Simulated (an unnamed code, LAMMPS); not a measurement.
# Amorphous ZrO2 at 4.68 g/cm^3 (84 atoms): geometry optimisation

How does amorphous ZrO2 at 4.68 g/cm^3 (84 atoms) relax, and what do bonds, charges and levels look like afterwards?

Program: the unnamed code. Level of theory: Kohn-Sham DFT, PBE, PAW (set soft_2), plane waves. Results are calculated unless marked as measured.

## Step 1: Starting point

The cell holds 84 atoms: 28 Zr and 56 O. Cell: a = 10.697 Å, b = 10.697 Å, c = 10.697 Å, α = 90.0°, β = 90.0°, γ = 90.0°. 84 atoms (28 Zr, 56 O) placed at random at 4.68 g/cm³, melted at 5000 K for 10 ps at fixed volume with the Morse and Coulomb pair potential with partial charges (Pedone, Malavasi, Menziani, Cormack and Segre, J. Phys. Chem. B 110, 11780 (2006)). Quenched from 5000 K to 300 K at 50 K/ps and fixed volume, held 5 ps, then minimised at fixed cell. The density is one point of a scan and needn't be that of the real material.

What the set-up can't give: The quench rate of 50 K/ps is orders of magnitude faster than experiment, which tends to freeze in extra defects. The starting topology of bonds comes from the classical model. Only the Γ point is sampled in the main run, in a cell whose shortest periodic width is 11 Å.

## Step 2: How the cell was made

A classical potential supplies the starting structure, since it reaches far longer times than DFT.

This step: classical MD, Morse and Coulomb pair potential with partial charges (Pedone, Malavasi, Menziani, Cormack and Segre, J. Phys. Chem. B 110, 11780 (2006)) (LAMMPS 22 Jul 2025 - Update 4).

The input, in.lmp:

```
# melt-quench of Zr28O56
units metal
atom_style charge
boundary p p p
region box block 0 10.6975 0 10.6975 0 10.6975
create_box 2 box
mass 1 91.2240   # Zr
mass 2 15.9990   # O
create_atoms 1 random 28 35088 NULL overlap 1.5 maxtry 2000
create_atoms 2 random 56 35095 NULL overlap 1.5 maxtry 2000
pair_style hybrid/overlay pedone 5.5 coul/long 8.0
pair_coeff * * coul/long
pair_coeff 1 2 pedone 0.206237 2.479675 2.436997 1   # Zr-O
pair_coeff 2 2 pedone 0.042395 1.379316 3.618701 22   # O-O
set type 1 charge 2.4
set type 2 charge -1.2
kspace_style pppm 1.0e-4
neigh_modify delay 0 every 1 check yes
thermo_style custom step time temp pe press density
thermo_modify norm yes
timestep 0.002
thermo 100
min_style cg
minimize 1e-4 1e-4 200 2000
reset_timestep 0
velocity all create 5000 35089 mom yes dist gaussian
fix lim all nve/limit 0.05
fix lan all langevin 5000 5000 0.2 35090 zero yes
thermo 500
run 1000 post no
unfix lim
unfix lan
thermo 833
fix md all nvt temp 5000 5000 0.2
run 5000 post no
unfix md
thermo 4700
fix md all nvt temp 5000 300 0.2
run 47000 post no
unfix md
thermo 1250
fix md all nvt temp 300 300 0.2
run 2500 post no
unfix md
thermo 100
min_style cg
minimize 0 1e-3 2000 20000
write_dump all custom glass.dump id type xs ys zs modify sort id
```

The run is started by

```
$ lmp -in in.lmp -log none -nocite
```

Numbers of over 12 decimals in the logs are rounded to 6 here.

Output:

```text
LAMMPS (22 Jul 2025 - Update 4)
Created orthogonal box = (0 0 0) to (10.6975 10.6975 10.6975)
Created 28 atoms
Created 56 atoms
PPPM initialization ...
  G vector (1/distance) = 0.38415184
  grid = 12 12 12
  estimated relative force accuracy = 5.9681012e-05
   Step          Time           Temp          PotEng         Press         Density
         0   0              0              1.1837387      1302774.3      4.6800281
        80   0.16           0             -14.980333     -69053.546      4.6800281
Minimization stats:
  Stopping criterion = energy tolerance
  Energy initial, next-to-last, final =
      1.18373868114737  -14.9789272433056  -14.9803332015591
  Force two-norm initial, final = 344.37059 2.0951307
  Iterations, force evaluations = 80 102
   Step          Time           Temp          PotEng         Press         Density
[... 12 lines left out ...]
[... 1 line left out ...]
   Step          Time           Temp          PotEng         Press         Density
[... 12 lines left out ...]
   Step          Time           Temp          PotEng         Press         Density
[... 2 lines left out ...]
     55000   110            330.90461     -15.150679     -93494.382      4.6800281
     55500   111            319.98903     -15.152671     -93531.053      4.6800281
   Step          Time           Temp          PotEng         Press         Density
     55500   111            319.98903     -15.152671     -93531.053      4.6800281
     55528   111.056        319.98903     -15.190709     -97966.586      4.6800281
Minimization stats:
  Stopping criterion = linesearch alpha is zero
  Energy initial, next-to-last, final =
       -15.15267136657  -15.1907092982035  -15.1907092982035
  Force two-norm initial, final = 11.224719 0.039642517
  Iterations, force evaluations = 28 79
```

## Step 3: Single point at the start

The forces at the start show how far the geometry lies from a minimum of this functional.

The input, input.yaml:

```yaml
crystal:
  lattice:
    - [10.6975, 0.0, 0.0]
    - [0.0, 10.6975, 0.0]
    - [0.0, 0.0, 10.6975]
  atoms:
    - { symbol: Zr, position: [0.95688, 0.55314, 0.90419] }
    - { symbol: Zr, position: [0.68355, 0.53669, 0.38308] }
    - { symbol: Zr, position: [0.5042, 0.08026, 0.12556] }
    - { symbol: Zr, position: [0.34234, 0.18966, 0.86938] }
    - { symbol: Zr, position: [0.30227, 0.22515, 0.40217] }
    - { symbol: Zr, position: [0.85496, 0.79902, 0.73388] }
    - { symbol: Zr, position: [0.10055, 0.04439, 0.60087] }
    - { symbol: Zr, position: [0.15226, 0.41721, 0.11649] }
    - { symbol: Zr, position: [0.24344, 0.5285, 0.36458] }
    - { symbol: Zr, position: [0.04149, 0.36263, 0.61866] }
    - { symbol: Zr, position: [0.82014, 0.87693, 0.42909] }
    - { symbol: Zr, position: [0.30268, 0.88184, 0.86446] }
    - { symbol: Zr, position: [0.12677, 0.73812, 0.08507] }
    - { symbol: Zr, position: [0.11798, 0.68799, 0.60777] }
    - { symbol: Zr, position: [0.82136, 0.29292, 0.10863] }
    - { symbol: Zr, position: [0.03027, 0.03095, 0.25839] }
    - { symbol: Zr, position: [0.50622, 0.40835, 0.60906] }
    - { symbol: Zr, position: [0.76096, 0.23039, 0.38796] }
    - { symbol: Zr, position: [0.30323, 0.50099, 0.85118] }
    - { symbol: Zr, position: [0.77624, 0.81795, 0.08004] }
    - { symbol: Zr, position: [0.44996, 0.65257, 0.1327] }
    - { symbol: Zr, position: [0.4357, 0.72109, 0.62031] }
    - { symbol: Zr, position: [0.56736, 0.00276, 0.58171] }
    - { symbol: Zr, position: [0.62316, 0.54002, 0.88582] }
    - { symbol: Zr, position: [0.98197, 0.03882, 0.89738] }
    - { symbol: Zr, position: [0.29557, 0.87874, 0.36378] }
    - { symbol: Zr, position: [0.51113, 0.36804, 0.13378] }
    - { symbol: Zr, position: [0.8009, 0.2591, 0.74617] }
    - { symbol: O, position: [0.86823, 0.28635, 0.55052] }
    - { symbol: O, position: [0.63288, 0.35977, 0.46655] }
    - { symbol: O, position: [0.4348, 0.1379, 0.52168] }
    - { symbol: O, position: [0.4511, 0.86699, 0.49205] }
    - { symbol: O, position: [0.7954, 0.40528, 0.28754] }
    - { symbol: O, position: [0.87748, 0.90138, 0.23311] }
    - { symbol: O, position: [0.70242, 0.04607, 0.4337] }
    - { symbol: O, position: [0.16001, 0.22452, 0.54705] }
    - { symbol: O, position: [0.28821, 0.64631, 0.51723] }
    - { symbol: O, position: [0.83905, 0.19079, 0.93236] }
    - { symbol: O, position: [0.93362, 0.75718, 0.54824] }
    - { symbol: O, position: [0.73758, 0.71754, 0.35243] }
    - { symbol: O, position: [0.46188, 0.88384, 0.73492] }
    - { symbol: O, position: [0.33586, 0.47499, 0.17878] }
    - { symbol: O, position: [0.64806, 0.95936, 0.0933] }
    - { symbol: O, position: [0.48598, 0.23435, 0.9955] }
    - { symbol: O, position: [0.08272, 0.51822, 0.49834] }
    - { symbol: O, position: [0.93363, 0.6951, 0.04427] }
    - { symbol: O, position: [0.65364, 0.3985, 0.74648] }
    - { symbol: O, position: [0.23532, 0.0539, 0.7673] }
    - { symbol: O, position: [0.16494, 0.47254, 0.72293] }
    - { symbol: O, position: [0.27039, 0.72536, 0.74726] }
    - { symbol: O, position: [0.37835, 0.02613, 0.97125] }
    - { symbol: O, position: [0.18324, 0.87236, 0.5366] }
    - { symbol: O, position: [0.13892, 0.86333, 0.23388] }
    - { symbol: O, position: [0.99666, 0.17956, 0.73652] }
    - { symbol: O, position: [0.96833, 0.40895, 0.04599] }
    - { symbol: O, position: [0.46975, 0.57573, 0.75389] }
    - { symbol: O, position: [0.62212, 0.69138, 0.03508] }
    - { symbol: O, position: [0.77804, 0.64002, 0.83014] }
    - { symbol: O, position: [0.84184, 0.89688, 0.91022] }
    - { symbol: O, position: [0.6889, 0.41503, 0.02245] }
    - { symbol: O, position: [0.36437, 0.40184, 0.46747] }
    - { symbol: O, position: [0.38965, 0.33873, 0.753] }
    - { symbol: O, position: [0.91906, 0.41655, 0.76921] }
    - { symbol: O, position: [0.96883, 0.00989, 0.4512] }
    - { symbol: O, position: [0.15094, 0.56524, 0.97102] }
    - { symbol: O, position: [0.12362, 0.58715, 0.21571] }
    - { symbol: O, position: [0.17549, 0.34375, 0.29765] }
    - { symbol: O, position: [0.4189, 0.95225, 0.23754] }
    - { symbol: O, position: [0.65096, 0.22601, 0.19516] }
    - { symbol: O, position: [0.56076, 0.52699, 0.23647] }
    - { symbol: O, position: [0.1211, 0.88214, 0.94562] }
    - { symbol: O, position: [0.34181, 0.69985, 0.28651] }
    - { symbol: O, position: [0.45492, 0.50993, 0.98374] }
    - { symbol: O, position: [0.00841, 0.68073, 0.76795] }
    - { symbol: O, position: [0.24157, 0.33226, 0.96105] }
    - { symbol: O, position: [0.56191, 0.58913, 0.53173] }
    - { symbol: O, position: [0.41139, 0.22589, 0.23573] }
    - { symbol: O, position: [0.98562, 0.94416, 0.72135] }
    - { symbol: O, position: [0.04649, 0.09179, 0.07223] }
    - { symbol: O, position: [0.204, 0.06182, 0.35946] }
    - { symbol: O, position: [0.71668, 0.86628, 0.60941] }
    - { symbol: O, position: [0.6671, 0.13221, 0.68884] }
    - { symbol: O, position: [0.89783, 0.18051, 0.25608] }
    - { symbol: O, position: [0.32281, 0.74681, 0.01689] }
kpoints:
  mp_grid: { grid: [1, 1, 1] }
hamiltonian:
  xc: pbe
scf:
  occupations: { method: fermi_dirac, width: 0.025 }
output:
  forces: true
```

The run is started by

```
$ dft run input.yaml --threads 4 --pin off --max-ram 8192MiB --backend cpu --events-out ev --progress --plain --runs-dir out
```

Output:

```text
Engine: dft, aarch64-unknown-linux-gnu
Pseudopotentials: kind: paw
Pseudopotential: Zr, paw, valence charge 12, recommended cutoff 420 eV (normal), Zr.paw
Pseudopotential: O, paw, valence charge 6, recommended cutoff 420 eV (normal), O.paw
[... 5 lines on functional and potentials left out ...]
Crystal: 84 atoms, lattice volume = 1224.185 Å³
Basis set: ecut = 420 eV, 23847 PW (Γ), exchange–correlation on 144×144×144 points (8 copies of the dense FFT grid, shifted against one another)
Bands: 420, of which v1, the nominal top of the filled ones, is band 336 counted from 1 (335 counted from 0)
Symmetry: 1 space group operations
Space group: P1 (ITA 1), of the structure as read, at distance tolerance 1.1e-4 Å
k-points: 1
[... 5 lines on functional and potentials left out ...]
Initial density: superposition of atomic densities (neutral atoms: chi_scale 0, normalization atom), corrected by the library's trained network
Initial wavefunctions: pseudopotential atomic-orbital guess
Functional: x = pbe(κ = 0.804, μ = 0.219515), c = pbe(β = 0.066725)
SCF iter   1: F=—  HF=-149056.132623 eV  |F-HF|=—  |Δ(HF+E_count)|=         —  Δρ=4.06e-3  dr2=1.99e-1  ethr=1.77e-3  ⟨swp⟩=5.0  Hψ=1556  notcnv=0  defer=50
preconditioner: auto → Resta (q_TF=auto, 2.469 Å⁻¹)  ε∞=3.7  [insulator: Δε(μ)=2.940 eV  Ē_g=15.916 eV  σ=0.025 eV  W_gap=1.00  n_scr=304 (ndim 8)  ℏωp=26.3 eV  f_vac=0.104  D(μ)=0.00/eV (n_scr^D=0)  ε∞_Penn≈3.7]
SCF iter   2: F=—  HF=-149056.108229 eV  |F-HF|=—  |Δ(HF+E_count)|=   2.44e-2  Δρ=2.23e-3  dr2=3.39e-2  ethr=2.97e-5  ⟨swp⟩=2.0  Hψ=823  notcnv=0  defer=78
SCF iter   3: F=—  HF=-149056.109617 eV  |F-HF|=—  |Δ(HF+E_count)|=   1.39e-3  Δρ=1.03e-3  dr2=1.03e-2  ethr=5.04e-6  ⟨swp⟩=2.0  Hψ=549  notcnv=0  defer=47
automatic band count: iteration 3 solves 389 bands in place of 420: the levels show a gap, and the empty bands left out lie too high to hold charge; the band table lists the bands solved (type scf.n_extra_bands for more)
SCF iter   4: F=—  HF=-149056.111740 eV  |F-HF|=—  |Δ(HF+E_count)|=   2.12e-3  Δρ=2.85e-4  dr2=8.99e-4  ethr=1.54e-6  ⟨swp⟩=2.0  Hψ=518  notcnv=0  defer=47
SCF iter   5: F=—  HF=-149056.112209 eV  |F-HF|=—  |Δ(HF+E_count)|=   4.69e-4  Δρ=1.85e-4  dr2=4.11e-4  ethr=1.34e-7  ⟨swp⟩=2.0  Hψ=563  notcnv=0  defer=47
SCF iter   6: F=—  HF=-149056.112215 eV  |F-HF|=—  |Δ(HF+E_count)|=   5.54e-6  Δρ=5.79e-5  dr2=3.62e-5  ethr=6.12e-8  ⟨swp⟩=2.0  Hψ=516  notcnv=0  defer=47
SCF iter   7: F=—  HF=-149056.115199 eV  |F-HF|=—  |Δ(HF+E_count)|=   2.98e-3  Δρ=3.12e-5  dr2=1.17e-5  ethr=5.39e-9  ⟨swp⟩=2.0  Hψ=610  notcnv=0  defer=47
SCF iter   8: F=—  HF=-149056.115200 eV  |F-HF|=—  |Δ(HF+E_count)|=   1.34e-6  Δρ=1.11e-5  dr2=1.53e-6  ethr=1.74e-9  ⟨swp⟩=2.0  Hψ=564  notcnv=0  defer=47
SCF iter   9: F=—  HF=-149056.115202 eV  |F-HF|=—  |Δ(HF+E_count)|=   1.32e-6  Δρ=3.91e-6  dr2=2.41e-7  ethr=2.28e-10  ⟨swp⟩=2.0  Hψ=518  notcnv=0  defer=47
SCF iter  10: F=—  HF=-149056.115202 eV  |F-HF|=—  |Δ(HF+E_count)|=   2.41e-7  Δρ=4.03e-6  dr2=1.92e-7  ethr=1.49e-11  ⟨swp⟩=4.0  Hψ=1239  notcnv=0
SCF iter  11: F=-149056.115202 eV  HF=-149056.115202 eV  |F-HF|=8.61e-9  |Δ(HF+E_count)|=   1.95e-9  Δρ=7.64e-7  dr2=7.29e-9  ethr=1.49e-11  ⟨swp⟩=2.0  Hψ=1182  notcnv=0
SCF 1 converged in 11 iterations: F = -149056.115202 eV  dr2 = 7.29e-9
  greatest PAW one-centre occupation: 0.995 electrons in one spin orbital (limit 2), on the Zr atom at site 21 (counted from 0), in its partial waves of l = 0
SCF converged after 11 iterations
Free energy (F): -149056.115202 eV
Harris-Foulkes:  -149056.115202 eV  (|F-HF|=8.61e-9)
Internal energy: -149056.115202 eV  (E = F + TS)
E sigma→0 (E₀):  -149056.115202 eV
Fermi energy:    8.993710 eV
--- Per-component energies (eV) ---
  E_band       = -4650.976442
  E_kinetic    = 19059.706356
  E_local      = -47581.173936  (includes V_loc(G=0)·N_el)
  E_nonlocal   = 4798.855324
  E_hartree    = 16941.712749
  E_xc         = -8670.339482
  E_vxc        = -10629.072256  (∫ρ·V_xc dr)
  E_paw        = -91513.511300  (= ΣΔE_a)
  E_vpaw       = -4182.854014  (= ΣTr[D̂ρ^β])
  E_aug_tail   = 0.137879  (compensation charges beyond the density's cutoff)
  E_ewald      = -42091.502791
  E_smearing   = -0.000000  (= −TS)
  E_closure    = -0.000000  (closes the sum)
  Σ components = -149056.115202   (vs F -149056.115202, Δ=0.00e0)
--- Forces (eV/Å), atoms counted from 1 ---
  atom   1  Zr    -0.06995758    -0.07166582    -0.86494727
  atom   2  Zr    -0.12780936     0.59913673    -1.54180575
  atom   3  Zr     0.03092992    -2.17376544     0.48148176
  atom   4  Zr    -0.32953531     0.89710810     0.65385894
  atom   5  Zr     1.36436388    -0.61382501     0.03367738
  atom   6  Zr    -0.07199263     0.27012013    -0.95093443
  atom   7  Zr    -0.27922208    -0.49479342    -0.45595991
  atom   8  Zr    -0.25254502    -0.25161126     0.84097565
  atom   9  Zr     0.13821439     0.13262414     0.24489534
  atom  10  Zr     0.65250320     0.29816215    -0.22174653
  atom  11  Zr    -0.03883377    -0.63903097     0.58021687
  atom  12  Zr    -0.16965938     0.23788726    -0.13260814
  atom  13  Zr     0.03135013     1.01920954     0.36509626
  atom  14  Zr    -0.28247204     0.12833448    -0.09559047
[...]
atom  83  O     -0.50924007     0.55447571     0.06488009
  atom  84  O     -0.04721175    -0.05681048     0.05305820
  max |Σ_I F_I| component: 3.07e-5 eV/Å
```

Run time: 16 s. Hardware: 4 threads of Arm Neoverse V1, shared host; peak memory 1.7 GiB.

The run gave:

```
free energy            : -149056.1152 eV
free energy per atom   : -1774.4776 eV/atom
SCF cycles             : 11
r.m.s. force component : 0.4832 eV/Å
longest force          : 2.227 eV/Å
Fermi energy           : 8.994 eV
```

The r.m.s. force component of 0.48 eV/Å sets the starting point.

Neighbours are counted within 2.82 Å (O-Zr).

Length of the force by element and coordination:

| element | coordination | atoms | mean length of the force (eV/Å) | spread | least | most |
| --- | --- | --- | --- | --- | --- | --- |
| O | all | 56 | 0.466 | 0.234 | 0.0892 | 1.18 |
| O | 2 | 6 | 0.443 | 0.169 | 0.199 | 0.641 |
| O | 3 | 42 | 0.455 | 0.235 | 0.0892 | 1.18 |
| O | 4 | 8 | 0.542 | 0.253 | 0.185 | 0.901 |
| Zr | all | 28 | 1.15 | 0.493 | 0.311 | 2.23 |
| Zr | 5 | 3 | 1.58 | 0.318 | 1.16 | 1.93 |
| Zr | 6 | 20 | 1.12 | 0.414 | 0.321 | 2.23 |
| Zr | 7 | 5 | 0.973 | 0.687 | 0.311 | 2.09 |

(Continued in part 2 of 4.)

[Logs are printed without paths, hosts, clocks, repeated set-up lines and the standing remarks that a program may print on its own settings, such as how far it seeks lower states.]

[Hosts, paths, dates, database ids (printed as entryN), source tags and the programs' standing remarks are cut or masked in the printed files.]
